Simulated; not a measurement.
## TiFe (Pm-3m): heat capacity C_V against temperature, fitted and tested on a withheld row

System: TiFe (Pm-3m), 1 Ti and 1 Fe in the cell. Cell as run: a = 2.916, b = 2.916, c = 2.916 Å, angles 90.0, 90.0, 90.0°, 2 atoms. From the study “TiFe (Pm-3m): from the cell to its phonons”.

Method: DFT PBEsol, scalar-relativistic, plane waves, PAW. Settings shared by all rows: cutoff 420 eV, 16×16×16 k-mesh, 4×4×4 q-mesh, Methfessel-Paxton occupations, smearing width 0.15 eV. This run has no spin polarisation, although Fe can carry a moment. The phonon runs are without spin polarisation, although Fe often carries a moment. These are harmonic frequencies at zero temperature: anharmonic shifts, linewidths and thermal expansion are left out.

Harmonic thermodynamic functions per atom, from the density of states. Interpolated from a 4×4×4 q mesh.

The table, with one value held back:

```
temperature (K)  heat capacity C_V (J/mol-atom/K)
              0                              0.00
             50                              2.14
            100                             10.40
            200                             19.42
            300                             22.24
            400                             23.37
            500                             23.92
            600                             24.22
            700                                 ?
            800                             24.54
            900                             24.62
           1000                             24.68
```

**Question.** Fit the rows given and predict the heat capacity C_V at temperature = 700 K.

**Law.** At high temperature the harmonic heat capacity approaches 3R as C_V = 3R (1 − Θ²/20T² + b/T⁴), a parabola in 1/T², with Θ the second-moment Debye temperature. Only rows above 0.85 × 3R are used. In symbols, C_V = c0 + c1 w + c2 w², w = 10⁴/T², with heat capacity C_V in J/mol-atom/K.

**Fit.** Least squares on 7 rows gives c0 = 24.9419, c1 = -26.2793 and c2 = 17.6877.

```
temperature (K)         w  computed     fit  computed − fit
            300   0.11111     22.24  22.240           0.000
            400    0.0625     23.37  23.369           0.001
            500      0.04     23.92  23.919           0.001
            600  0.027778     24.22  24.226          -0.006
            800  0.015625     24.54  24.536           0.004
            900  0.012346     24.62  24.620           0.000
           1000      0.01     24.68  24.681          -0.001
```

The intercept, 24.94, stands against 3R = 24.94 J/(mol K). From the linear term, Θ = √(−20 × 10⁴ c1 / c0) = 459 K.

**Prediction.** At temperature = 700 K, w = 0.020408, so the law predicts 24.413 J/mol-atom/K. The computed value is 24.41 J/mol-atom/K, within one unit of its last digit of the prediction. The row lies between fitted rows, so this is an interpolation. The miss is of the size of the rounding of the printed values.

Run time: 7.6 min on 4 threads of Arm Neoverse V1, shared host (DFPT phonons, PBEsol, TiFe, 2 atoms, k-mesh 16×16×16, cutoff 420 eV, q-mesh 4×4×4).

[Logs are printed without paths, hosts, clocks, repeated set-up lines and the standing remarks that a program may print on its own settings, such as how far it seeks lower states.]

[Hosts, paths, dates, database ids (printed as entryN), source tags and the programs' standing remarks are cut or masked in the printed files.]
